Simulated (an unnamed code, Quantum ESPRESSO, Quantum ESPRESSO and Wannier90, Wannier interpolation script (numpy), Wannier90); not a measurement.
**Spin Hall response of Cs**

How well does Cs turn a charge current into a spin current?

Calculated with Quantum ESPRESSO and Wannier90; PBE, plane waves, spinors with spin–orbit coupling; Wannier interpolation.

Most raw output is cut from this account.

## 1. Starting point

Symmetry: Fm-3m, No. 225, cubic system. The conventional cell has a = 7.897 Å, b = 7.897 Å, c = 7.897 Å, α = 90.00°, β = 90.00°, γ = 90.00°.

Structure file:

```cif
data_structure
_symmetry_space_group_name_H-M 'Fm-3m'
_symmetry_Int_Tables_number 225
_cell_length_a 7.8967
_cell_length_b 7.8967
_cell_length_c 7.8967
_cell_angle_alpha 90.000
_cell_angle_beta 90.000
_cell_angle_gamma 90.000
_cell_volume 492.42
loop_
_atom_site_label
_atom_site_type_symbol
_atom_site_symmetry_multiplicity
_atom_site_Wyckoff_symbol
_atom_site_fract_x
_atom_site_fract_y
_atom_site_fract_z
_atom_site_occupancy
Cs1 Cs 4 a 0.00000 0.00000 0.00000 1
```

The cell is taken from the Materials Project. This is not the structure that the element takes at ambient conditions.

## 2. SCF on spinors

A spin Hall current needs spin–orbit coupling here, so the states are spinors from the start. The run fixes the density and the energy scale for the windows of the Wannier step.

Contents of scf.in:

```
&control
  calculation = 'scf', prefix = 'w', outdir = './tmp', pseudo_dir = './pseudo'
/
&system
  ibrav = 0, nat = 1, ntyp = 1
  ecutwfc = 43
  occupations = 'smearing', smearing = 'gauss', degauss = 0.009996
  nbnd = 19
  noncolin = .true., lspinorb = .true.
/
&electrons
  conv_thr = 1e-09, mixing_beta = 0.4, mixing_mode = 'plain', electron_maxstep = 100
/
CELL_PARAMETERS angstrom
 0.00000000 3.94833574 3.94833574
 3.94833574 0.00000000 3.94833574
 3.94833574 3.94833574 0.00000000
ATOMIC_SPECIES
 Cs 1.0 Cs.upf
ATOMIC_POSITIONS crystal
 Cs 0.00000000 0.00000000 0.00000000
K_POINTS automatic
 4 4 4 0 0 0
```

On the command line:

```
$ OMP_NUM_THREADS=1 mpirun -n 2 pw.x -nk 2 -in scf.in > scf.out
```

Elapsed: 14 s, on 2 MPI ranks of Arm Neoverse V1, shared host; 27 s of CPU time.

Read from the output:

```yaml
fermi_energy: 2.024 eV
```

The run, held to time reversal, converged; its Fermi energy lies at 2.02 eV on this program's zero.

## 3. Reference path

A path that lies mostly off the mesh serves as the test of the interpolation.

Contents of bands.in:

```
&control
  calculation = 'bands', prefix = 'w', outdir = './tmp', pseudo_dir = './pseudo', verbosity = 'low'
/
&system
  ibrav = 0, nat = 1, ntyp = 1
  ecutwfc = 43
  occupations = 'smearing', smearing = 'gauss', degauss = 0.009996
  nbnd = 19
  noncolin = .true., lspinorb = .true.
/
&electrons
  conv_thr = 1e-09, mixing_beta = 0.4, mixing_mode = 'plain', electron_maxstep = 100, diago_full_acc = .true.
/
CELL_PARAMETERS angstrom
 0.00000000 3.94833574 3.94833574
 3.94833574 0.00000000 3.94833574
 3.94833574 3.94833574 0.00000000
ATOMIC_SPECIES
 Cs 1.0 Cs.upf
ATOMIC_POSITIONS crystal
 Cs 0.00000000 0.00000000 0.00000000
K_POINTS crystal_b
6
 0.00000000 0.00000000 0.00000000 10
 0.50000000 0.00000000 0.50000000 10
 0.62500000 0.25000000 0.62500000 10
 0.37500000 0.37500000 0.75000000 10
 0.00000000 0.00000000 0.00000000 10
 0.50000000 0.50000000 0.50000000 10
```

On the command line:

```
$ OMP_NUM_THREADS=1 mpirun -n 2 pw.x -nk 2 -in bands.in > bands.out
```

The job ended after 1.8 min (2 MPI ranks).

## 4. States on the Wannier mesh

This interface needs every point of a uniform mesh, without symmetry, and many empty states for the outer window.

Contents of nscf.in:

```
&control
  calculation = 'nscf', prefix = 'w', outdir = './tmp', pseudo_dir = './pseudo', verbosity = 'low'
/
&system
  ibrav = 0, nat = 1, ntyp = 1
  ecutwfc = 43
  occupations = 'smearing', smearing = 'gauss', degauss = 0.009996
  nbnd = 26
  noncolin = .true., lspinorb = .true.
  nosym = .true., noinv = .true.
/
&electrons
  conv_thr = 1e-09, mixing_beta = 0.4, mixing_mode = 'plain', electron_maxstep = 100, diago_full_acc = .true.
/
CELL_PARAMETERS angstrom
 0.00000000 3.94833574 3.94833574
 3.94833574 0.00000000 3.94833574
 3.94833574 3.94833574 0.00000000
ATOMIC_SPECIES
 Cs 1.0 Cs.upf
ATOMIC_POSITIONS crystal
 Cs 0.00000000 0.00000000 0.00000000
K_POINTS crystal
27
 0.0000000000 0.0000000000 0.0000000000 0.03703704
 0.0000000000 0.0000000000 0.3333333333 0.03703704
 0.0000000000 0.0000000000 0.6666666667 0.03703704
 ... (the rest of the uniform mesh)
```

On the command line:

```
$ OMP_NUM_THREADS=1 mpirun -n 2 pw.x -nk 2 -in nscf.in > nscf.out
```

Run time: 89 s. Hardware: 2 MPI ranks.

## 5. The interface to Wannier90

Overlaps between neighbouring points give spreads and the position operator; the spin matrices serve the spin current.

Contents of pw2wan.in:

```
&inputpp
  outdir = './tmp', prefix = 'w', seedname = 'w'
  write_mmn = .true., write_amn = .true., write_spn = .true., spn_formatted = .true.
/
```

On the command line:

```
$ OMP_NUM_THREADS=1 mpirun -n 2 pw2wannier90.x -in pw2wan.in > pw2wannier90.out
```

Elapsed: 8.9 s, on 2 MPI ranks; 18 s of CPU time.

## 6. Wannier90

The subspace is chosen for smoothness across the zone with the frozen states kept; with no localisation steps the functions are the projections of the trial orbitals on that subspace.

Contents of w.win:

```
num_wann = 8
num_bands = 18
exclude_bands = 1-8
dis_win_max = 7.43
dis_froz_max = 4.29
dis_num_iter = 100
dis_conv_tol = 1e-7
dis_mix_ratio = 0.8
num_iter = 0
conv_tol = 1e-6
conv_window = 4
num_print_cycles = 50
guiding_centres = true
spinors = true
spn_formatted = true
write_u_matrices = true
begin projections
f=0.000000,0.000000,0.000000:s;p
end projections
begin unit_cell_cart
ang
 0.00000000 3.94833574 3.94833574
 3.94833574 0.00000000 3.94833574
 3.94833574 3.94833574 0.00000000
end unit_cell_cart
begin atoms_frac
Cs 0.00000000 0.00000000 0.00000000
end atoms_frac
mp_grid = 3 3 3
begin kpoints
 0.0000000000 0.0000000000 0.0000000000
 0.0000000000 0.0000000000 0.3333333333
 0.0000000000 0.0000000000 0.6666666667
 ... (the rest of the uniform mesh)
end kpoints
```

On the command line:

```
$ OMP_NUM_THREADS=1 mpirun -n 2 wannier90.x w > wannier90.out
```

Wannier90's subspace iteration was stopped at its cap, which is common practice; the check of the interpolation is the first test of the model.

Numbers from this step:

```
gauge-invariant spread : 34.59 Å²
diagonal spread        : 116.4 Å²
off-diagonal spread    : 49.79 Å²
total spread           : 200.8 Å²
```

## 7. Check of the interpolation

Before any sum the model is held against the path.

Contents of w.win:

```
(the same file with)
geninterp = true
```

On the command line:

```
$ OMP_NUM_THREADS=1 postw90.x w > geninterp.out
```

Wannier model against the run's bands. Electronic bands along the path, in eV, zero at the Fermi level; # counts the bands kept:

| point | #1 | #2 | #3 | #4 | #5 |
| --- | --- | --- | --- | --- | --- |
| Γ | -1.67 | -1.67 | 3.36 | 3.36 | 3.38 |
| halfway | -1.05 | -1.04 | 1.62 | 1.80 | 2.17 |
| X | 0.48 | 0.49 | 0.72 | 0.95 | 0.99 |
| halfway | 0.56 | 0.60 | 0.69 | 0.94 | 1.03 |
| U | 0.60 | 0.76 | 0.85 | 0.93 | 1.08 |
| halfway | 0.65 | 0.79 | 0.84 | 0.89 | 1.41 |
| K | 0.69 | 0.77 | 0.85 | 0.92 | 1.13 |
| halfway | -0.86 | -0.85 | 1.46 | 1.64 | 2.20 |
| Γ | -1.67 | -1.67 | 3.36 | 3.36 | 3.38 |
| halfway | -1.21 | -1.20 | 1.91 | 2.03 | 2.91 |
| L | -0.03 | 0.14 | 0.17 | 0.20 | 1.94 |

The same for DFT:

```csv
point,#1,#2,#3,#4,#5
Γ,-1.67,-1.67,2.34,2.34,2.34
X,0.26,0.26,1.02,1.02,1.26
U,0.61,0.61,0.85,0.85,1.20
K,0.61,0.61,0.85,0.85,1.20
Γ,-1.67,-1.67,2.34,2.34,2.34
L,-0.07,-0.07,0.65,0.65,2.20
```

Numbers from this step:

* miss along the path near the Fermi energy, r.m.s.: 0.1301 eV
* miss along the path near the Fermi energy, largest: 0.4618 eV

## 8. Interpolation on dense meshes

The spin Berry curvature peaks sharply where spin–orbit coupling splits states near the Fermi energy, so the sum is repeated on finer meshes, and a temperature smooths the occupation step.

A script takes Wannier90's subspace and gauge as they are, with no iterations of its own, and reads the exact spin matrices. Pairs of states closer than 0.02 eV are damped in the spin and orbital sums (the key broadening serves the optics alone). Meshes are rounded to multiples of the Wannier mesh, and the results are averaged over the point group, which imposes its zeros and equalities. The key l_leaves_out drops the listed p shells from the orbital operator. 

Contents of berry.in:

```
seed = w
model = wannier90
reduce_mesh = true
fermi_energy = 2.02422
temperature = 100
threads = 2
electrons = 1
meshes = 21 21 21  45 45 45  69 69 69
outer_window = 0.16 7.43
frozen_window = 0.16 4.29
l_leaves_out = 2  # p shells of the metals
broadening = 0.1
```

On the command line:

```
$ python berry.py berry.in
```

It took 2.6 s on 2 threads; peak memory 0.09 GiB; 4.3 s of CPU time.

The model misses the run's bands near the Fermi energy by more than 50 meV r.m.s. or 400 meV, so its sums are not taken as properties.

This step gave:

* least singular value of the projections: 3.54e-11
* miss along the path near the Fermi energy, r.m.s.: 0.1301 eV
* miss along the path near the Fermi energy, largest: 0.4618 eV

## 9. Spin Hall conductivity by postw90

postw90 gives one component by its own formula, as a check of size and sign.

Contents of w.win:

```
(the same file with)
berry = true
berry_task = shc
shc_method = qiao
berry_kmesh = 33 33 33
shc_alpha = 1
shc_beta = 2
shc_gamma = 3
kubo_adpt_smr = false
kubo_smr_fixed_en_width = 0.02
fermi_energy_min = 1.0242
fermi_energy_max = 3.0242
fermi_energy_step = 0.1
```

On the command line:

```
$ OMP_NUM_THREADS=1 mpirun -n 2 postw90.x w > shc.out
```

T = 0 K, mesh [33, 33, 33]. Spin Hall conductivity, z:xy against shift of the Fermi energy, zero at the Fermi energy typed for the model:

| shift of the Fermi energy (eV) | spin Hall conductivity, z:xy ((hbar/e) S/cm) |
| --- | --- |
| -1.000 | 4.1 |
| -0.900 | 3.8 |
| -0.800 | 7.1 |
| -0.700 | 8.5 |
| -0.600 | 11.6 |
| -0.500 | 16.3 |
| -0.400 | 27.9 |
| -0.300 | 7.5 |
| -0.200 | 5.1 |
| -0.100 | 42.8 |
| 0.000 | 158 |
| 0.100 | 76.8 |
| 0.200 | 66.7 |
| 0.300 | 37.9 |
| 0.400 | 9.1 |
| 0.500 | -36.3 |
| 0.600 | -134 |
| 0.700 | -302 |
| 0.800 | -299 |
| 0.900 | -231 |
| 1.000 | -285 |

The scan is centred on the Fermi energy typed for the model. At zero temperature and on this coarse mesh it is a rough check.

## 10. What came out

```
Hall conductivities : none obtained
```

No Hall value is taken from this chain: the model missed its limits, as told above.

[Logs and program files are shortened in this print: banners, set-up blocks, solver, clock and traceback lines can be left out without a mark of their own.]

[Logs are printed without paths, hosts, clocks, repeated set-up lines and the standing remarks that a program may print on its own settings, such as how far it seeks lower states.]

[Hosts, paths, dates, database ids (printed as entryN), source tags and the programs' standing remarks are cut or masked in the printed files.]

[Where a cell is said to come from a database of computed structures, the database is the Materials Project.]

[Lattice constants of own cells that a recipe calls measured were typed without a cited source.]

[This study's Quantum ESPRESSO runs used version 7.5.]
